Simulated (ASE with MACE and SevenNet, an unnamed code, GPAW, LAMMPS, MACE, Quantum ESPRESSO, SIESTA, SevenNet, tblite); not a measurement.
# Running liquid 67SiO2-18Na2O-15SrO (mol %) at 2550 K (111 atoms) with machine-learned potentials

How do the settings of machine-learned potentials change the result for liquid 67SiO2-18Na2O-15SrO (mol %) at 2550 K (111 atoms)? A plane-wave run serves as the yardstick.

Method: the method is named at each step, in ASE with MACE and SevenNet.

### Step 1. The structure

The cell holds 111 atoms: 26 Si, 14 Na, 6 Sr and 65 O. Cell: a = 12.686 Å, b = 12.686 Å, c = 12.686 Å, α = 90.0°, β = 90.0°, γ = 90.0°. 111 atoms (26 Si, 14 Na, 6 Sr, 65 O) placed at random at 2.73 g/cm³, melted at 4000 K for 10 ps at fixed volume with the Morse and Coulomb pair potential with partial charges (Pedone, Malavasi, Menziani, Cormack and Segre, J. Phys. Chem. B 110, 11780 (2006)). Snapshot at the end of a hold of 10 ps at 2550 K and zero pressure.

The yardstick, on the same geometry:

- method: Kohn-Sham DFT, PBE, PAW, plane waves (unnamed code); cutoff 420 eV, Γ point, fermi-dirac smearing of 0.05 eV; PAW set soft_2
- r.m.s. force component: 2.641 eV/Å
- longest force: 15.23 eV/Å
- pressure: 1.682 GPa
- spacing of highest filled and lowest empty level: 0.2587 eV
- SCF cycles: 17
- time: 40 s on 4 threads of Arm Neoverse V2, shared host
- CPU time: 2.6 min

### Step 2. MACE MP-0b2 small potential

Method: machine-learned interatomic potential MACE MP-0b2 small, trained on PBE(+U) plane-wave data.

Contents of run.py:

```python
import numpy as np
from ase.io import read
import mlip  # loads the published weights by name

atoms = read("structure.xyz")
atoms.calc = mlip.calc("mace-mp-0b2-small")
energy = atoms.get_potential_energy()
forces = atoms.get_forces()
print(f"energy {energy:.6f} eV")
print("forces (eV/A)")
for i, (a, f) in enumerate(zip(atoms, forces)):
    print(f"{i:4d} {a.symbol:2s} {f[0]:10.5f} {f[1]:10.5f} {f[2]:10.5f}")
stress = -atoms.get_stress(voigt=False) * 160.21766
print("stress (GPa, compression positive)")
for row in stress:
    print(" ".join(f"{x:10.4f}" for x in row))
```

Contents of structure.xyz:

```xyz
111
Lattice="12.68591 0.00000 0.00000 0.00000 12.68591 0.00000 0.00000 0.00000 12.68591" Properties=species:S:1:pos:R:3 pbc="T T T"
Si 6.56724 8.94344 8.60346
Si 4.96831 10.95872 7.61548
Si 5.85670 6.81982 6.01020
Si 10.28840 2.87919 6.62674
Si 6.57739 10.92460 4.56173
Si 4.35571 12.02865 1.03352
Si 1.78161 5.72832 9.31590
Si 4.22669 8.90602 0.81076
Si 0.06698 10.59616 9.08590
Si 9.19043 4.89422 2.37150
Si 11.90433 7.63578 8.94712
Si 2.42314 9.29408 7.66229
Si 8.87240 0.78348 8.20182
Si 10.16370 5.34356 7.97779
Si 6.49468 3.39602 1.78300
Si 6.02758 8.30204 3.33018
Si 1.56519 12.55461 2.79978
Si 8.89714 8.04325 2.30896
Si 1.17649 10.06018 4.78462
Si 3.42418 1.29954 7.78293
Si 2.47172 6.28574 6.68966
Si 1.19666 8.22263 2.23132
Si 4.31841 7.23833 10.60441
Si 2.99958 1.88741 4.73248
Si 5.74253 1.06968 3.21829
Si 8.30521 4.76166 5.26262
Na 10.20620 10.46194 2.95937
Na 9.26642 8.63707 11.46565
Na 6.44419 3.50829 7.44993
Na 11.37634 2.35907 2.94503
Na 9.77982 10.33153 8.03690
Na 12.01356 1.29764 9.26642
Na 9.21669 2.16992 0.03717
Na 0.82344 3.84878 7.40730
Na 0.96324 10.88654 0.15337
Na 8.26309 4.77079 10.71084
Na 3.54698 6.27750 0.20906
Na 10.25427 11.91144 11.37901
Na 11.92970 7.89850 12.03880
Na 2.74663 11.48252 10.42782
Sr 10.90620 11.78153 5.69229
Sr 12.11923 5.11648 4.24775
Sr 2.76210 5.09187 3.52859
Sr 3.66750 3.57210 11.65962
Sr 10.08822 8.15907 5.85138
Sr 6.30211 0.72132 10.57891
O 5.47778 7.35504 4.56896
O 2.74751 12.18126 1.91824
O 1.47613 6.69689 2.18515
O 0.16035 0.50185 2.17018
O 1.71552 10.08644 8.75632
O 2.24033 5.28774 7.96498
O 4.22339 6.36769 6.19364
O 7.87376 1.83172 7.89634
O 6.12374 12.55042 4.27020
O 5.87624 10.49226 8.77966
[... 51 atom lines left out ...]
O 12.37092 9.78794 5.67289
O 6.01528 10.69460 6.33255
O 0.97174 11.41567 3.89990
O 6.81246 2.04294 2.82693
```

Started as:

```
OMP_NUM_THREADS=1 python run.py > output.txt
```

What it wrote:

```text
energy -735.296540 eV
forces (eV/A)
   0 Si   -2.38480   -0.35208    0.88013
   1 Si   -0.50997    1.61134   -4.55223
   2 Si   -1.03669    0.63308    1.75947
   3 Si   -1.98350   10.43654   -5.95998
   4 Si   -0.22215    3.33170    5.07049
   5 Si   -5.28155    2.58758   -2.14409
   6 Si   -0.18914    1.50187    8.33687
   7 Si   -3.75195    1.76410    2.15981
   8 Si    1.43900   -1.38611    1.23501
   9 Si   -5.54195   -0.11942   -1.99857
  10 Si    0.26730    1.83226    7.03024
  11 Si    3.58212    3.66978   -6.15202
  12 Si    4.48018   -0.22639    1.33671
  13 Si    1.23518    1.93091   -3.98935
  14 Si    3.07258   -4.52113   -4.79014
  15 Si   -4.37734   -1.85350    0.11944
  16 Si   -3.99267    2.14710    4.45637
  17 Si   -0.53615   -5.71367    2.67237
  18 Si   -5.45083   -0.18792   -0.65649
  19 Si    9.20635    1.08078   -1.13070
  20 Si    3.52644    2.83551    0.32705
  21 Si    1.96175    2.02301   -1.40225
  22 Si    4.66908   -1.86761    5.51935
  23 Si    0.92764   -0.57286   -0.11511
[...]
103 O    -6.30206   -2.06986   -2.86444
 104 O     0.51936   -1.08372    0.49384
 105 O     5.05806   -2.41422   -0.82712
 106 O     0.56727   -4.13031   -0.53080
 107 O    -1.25562    1.04428   -1.19620
 108 O    -0.73776    1.15010   -1.95958
 109 O    -0.37620   -0.54150   -0.32625
 110 O     3.37038    4.05103   -1.62754
stress (GPa, compression positive)
    0.7847     1.0398     0.1208
    1.0398     3.0640    -1.0782
    0.1208    -1.0782     1.6202
```

Banners, paths, timers and routine set-up lines are dropped from the logs unmarked, and long logs keep their key lines alone; longer cuts are marked.

Compared with the plane-wave run:

```
r.m.s. force component                  : 2.627 eV/Å
r.m.s. difference of force components   : 168 meV/Å
longest difference of force vectors     : 814.7 meV/Å
force difference over r.m.s. force      : 6.359 %
slope of forces against the reference's : 0.9924
correlation of force components         : 0.998
pressure                                : 1.823 GPa
pressure difference                     : 0.1407 GPa
```

Length of the force difference by element (eV/Å):

| element | atoms | mean | most |
| --- | --- | --- | --- |
| Na | 14 | 0.26 | 0.57 |
| O | 65 | 0.21 | 0.62 |
| Si | 26 | 0.35 | 0.81 |
| Sr | 6 | 0.27 | 0.40 |

The surroundings of Sr44, one of the 6 Sr atoms, nearest first, numbered as they follow in the input and with coordinates relative to it.

| atom | x | y | z | distance (Å) | Fx | Fy | Fz (eV/Å) |
| --- | --- | --- | --- | --- | --- | --- | --- |
| Sr44 | 0.00 | 0.00 | 0.00 | 0.00 | 1.04 | -0.59 | -1.38 |
| O72 | 1.31 | 2.08 | -0.25 | 2.47 | -0.86 | 2.53 | -1.03 |
| O96 | 2.58 | -0.94 | 1.10 | 2.95 | 0.11 | 0.49 | 1.22 |
| O102 | -2.42 | 1.05 | -1.35 | 2.96 | 1.54 | -1.49 | 0.61 |
| Na37 | -0.12 | 2.71 | 1.24 | 2.98 | -0.73 | 0.07 | 1.50 |
| O65 | 0.87 | -1.33 | -2.91 | 3.32 | -0.21 | -0.50 | -0.26 |
| O104 | -0.49 | 2.96 | -1.71 | 3.45 | -6.30 | -2.07 | -2.86 |
| O80 | 0.40 | -3.53 | 0.57 | 3.60 | 0.60 | -0.53 | 0.23 |
| Si7 | -1.89 | 2.16 | -2.34 | 3.70 | -0.19 | 1.50 | 8.34 |
| O84 | 1.66 | 0.63 | 3.27 | 3.72 | -3.54 | 3.02 | 1.05 |

Atoms are counted from 1 here, from 0 in the log.

Forces lie 6.4 % from the reference's.

### Step 3. SevenNet l3i5 potential

Method: machine-learned interatomic potential SevenNet l3i5, trained on PBE(+U) plane-wave data.

Edit run.py of step 2 so:

```diff
@@ -5,3 +5,3 @@
 atoms = read("structure.xyz")
-atoms.calc = mlip.calc("mace-mp-0b2-small")
+atoms.calc = mlip.calc("7net-l3i5")
 energy = atoms.get_potential_energy()
```

structure.xyz is that of step 2.

What it wrote:

```text
energy -733.580139 eV
forces (eV/A)
   0 Si   -2.54935   -0.48800    0.79429
   1 Si   -0.88897    1.92721   -4.83084
   2 Si   -1.31773    0.95908    1.85673
   3 Si   -1.70210   10.45325   -6.18187
   4 Si   -0.19945    3.32169    5.25790
   5 Si   -5.37784    2.54098   -2.11854
   6 Si   -0.22163    1.74911    8.29558
   7 Si   -4.04978    1.80020    2.35898
   8 Si    1.59386   -1.24004    1.14844
   9 Si   -5.65470   -0.26761   -2.09290
  10 Si    0.33102    1.64999    7.24906
  11 Si    3.70135    3.96403   -6.09422
  12 Si    4.64864   -0.49425    1.29547
  13 Si    1.62017    2.02294   -3.73671
  14 Si    3.14411   -4.45208   -5.24804
  15 Si   -4.57331   -1.84645    0.09377
  16 Si   -4.02088    2.26319    4.57021
  17 Si   -0.68261   -5.56513    2.85607
  18 Si   -5.45452   -0.03271   -0.55996
  19 Si    9.13499    1.00322   -1.18338
  20 Si    3.53844    2.79044    0.29168
  21 Si    1.77128    2.08675   -1.63463
  22 Si    4.62414   -1.71672    5.34999
  23 Si    0.84202   -0.56413    0.18447
[...]
103 O    -6.30403   -1.77768   -2.81861
 104 O     0.46303   -1.18474    0.63223
 105 O     5.19620   -2.56485   -0.76322
 106 O     0.61459   -4.20647   -0.63464
 107 O    -1.35304    1.04995   -1.36281
 108 O    -0.52396    1.01509   -2.01535
 109 O    -0.52926   -0.68832   -0.30257
 110 O     3.48453    3.97743   -1.59344
stress (GPa, compression positive)
    0.6156     1.0718     0.1151
    1.0718     3.4121    -1.0875
    0.1151    -1.0875     1.4482
```

Against the reference:

```
r.m.s. force component                  : 2.661 eV/Å
r.m.s. difference of force components   : 135.2 meV/Å
longest difference of force vectors     : 732.9 meV/Å
force difference over r.m.s. force      : 5.12 %
slope of forces against the reference's : 1.006
correlation of force components         : 0.9987
pressure                                : 1.825 GPa
pressure difference                     : 0.143 GPa
```

Against the first run (6.4 %), the force difference from the reference is 5.1 %.

### Step 4. SevenNet 0 potential

Method: machine-learned interatomic potential SevenNet 0, trained on PBE(+U) plane-wave data.

Edit run.py of step 3 so:

```diff
@@ -5,3 +5,3 @@
 atoms = read("structure.xyz")
-atoms.calc = mlip.calc("7net-l3i5")
+atoms.calc = mlip.calc("7net-0")
 energy = atoms.get_potential_energy()
```

structure.xyz is that of step 3.

What it wrote:

```text
energy -733.988281 eV
forces (eV/A)
   0 Si   -2.50780   -0.69867    1.04989
   1 Si   -0.71955    1.57951   -4.66286
   2 Si   -1.36617    0.81374    1.94926
   3 Si   -1.84377   10.00577   -5.95735
   4 Si    0.08633    3.35462    5.04047
   5 Si   -5.42797    2.64720   -2.46300
   6 Si   -0.31941    1.71026    8.43391
   7 Si   -4.03992    1.64150    2.21473
   8 Si    1.43020   -1.35004    1.25132
   9 Si   -5.65224   -0.29974   -2.12124
  10 Si    0.19623    1.69484    7.09539
  11 Si    3.43094    3.62310   -6.02806
  12 Si    5.20677   -0.29228    1.50469
  13 Si    1.55618    2.07493   -3.75285
  14 Si    3.33154   -4.60928   -5.17110
  15 Si   -4.24375   -1.87911    0.04845
  16 Si   -4.17103    2.31609    4.45295
  17 Si   -0.50727   -5.47116    2.67995
  18 Si   -5.09502   -0.19101   -0.66757
  19 Si    8.89126    0.89911   -1.37242
  20 Si    3.52917    2.91464    0.08633
  21 Si    1.76095    1.86778   -1.62726
  22 Si    4.82537   -1.57791    5.43283
  23 Si    0.74455   -0.27267   -0.05818
[...]
103 O    -6.52009   -2.01340   -2.87117
 104 O     0.41334   -0.97840    0.77173
 105 O     4.91724   -2.50462   -0.79367
 106 O     0.63362   -4.10288   -0.53437
 107 O    -1.57947    1.07766   -1.30256
 108 O    -0.54184    1.05258   -2.08560
 109 O    -0.52940   -0.64082   -0.28342
 110 O     3.31923    3.92866   -1.62587
stress (GPa, compression positive)
    0.5314     0.9808     0.1483
    0.9808     3.0811    -1.0646
    0.1483    -1.0646     1.3084
```

Against the reference:

| Quantity | Value |
| --- | --- |
| r.m.s. force component | 2.633 eV/Å |
| r.m.s. difference of force components | 183.6 meV/Å |
| longest difference of force vectors | 1153 meV/Å |
| force difference over r.m.s. force | 6.952 % |
| slope of forces against the reference's | 0.9945 |
| correlation of force components | 0.9976 |
| pressure | 1.64 GPa |
| pressure difference | -0.042 GPa |

Against the first run (6.4 %), the force difference from the reference is 7.0 %.

### Step 5. All runs compared

Differences are against the plane-wave reference, forces as r.m.s. over components; share is that over the reference's r.m.s. force, slope the least-squares factor from reference forces to these. Total energies of different programs have different zeros and aren't compared.

| run | Δ force, r.m.s. (meV/Å) | share (%) | slope | Δ pressure (GPa) | cores | CPU time | memory (GiB) |
| --- | --- | --- | --- | --- | --- | --- | --- |
| reference | - | - | - | - | 4 | 2.6 min | 2.8 |
| MACE MP-0b2 small potential | 168 | 6.36 | 0.992 | 0.141 | 1 | - | - |
| SevenNet l3i5 potential | 135 | 5.12 | 1.006 | 0.143 | 1 | - | - |
| SevenNet 0 potential | 184 | 6.95 | 0.995 | -0.042 | 1 | - | - |

CPU time is summed over cores on a shared host, where runs went side by side, so it is rough. Memory under MPI is the largest rank's times the ranks.

### Step 6. Results

* nearest in forces: SevenNet l3i5 potential, 5.1 %

What this shows: Machine-learned potentials differ by 5.1 % (SevenNet l3i5 potential) to 7.0 % (SevenNet 0 potential); they were trained on other programs' data. The frame stands for 2550 K, but pressures are static and levels are smeared at 580 K, under the temperature of the frame, which matters where levels are partly filled. Machine-learned potentials mimic data converged in k, so the reference's own k-point error enters their differences. The network of bonds at the start is that of the classical potential that made the cell, and needn't be the one that DFT or experiment would give. The electronic-structure runs sample only Γ, in a cell whose shortest periodic width is 13 Å.

[Also dropped from logs without a mark: logging warnings of Python, and SIESTA's first energy breakdown and zero terms.]

[Logs are printed without paths, hosts, clocks, repeated set-up lines and the standing remarks that a program may print on its own settings, such as how far it seeks lower states.]

[Hosts, paths, dates, database ids (printed as entryN), source tags and the programs' standing remarks are cut or masked in the printed files.]

[This study's Quantum ESPRESSO runs used version 7.5.]
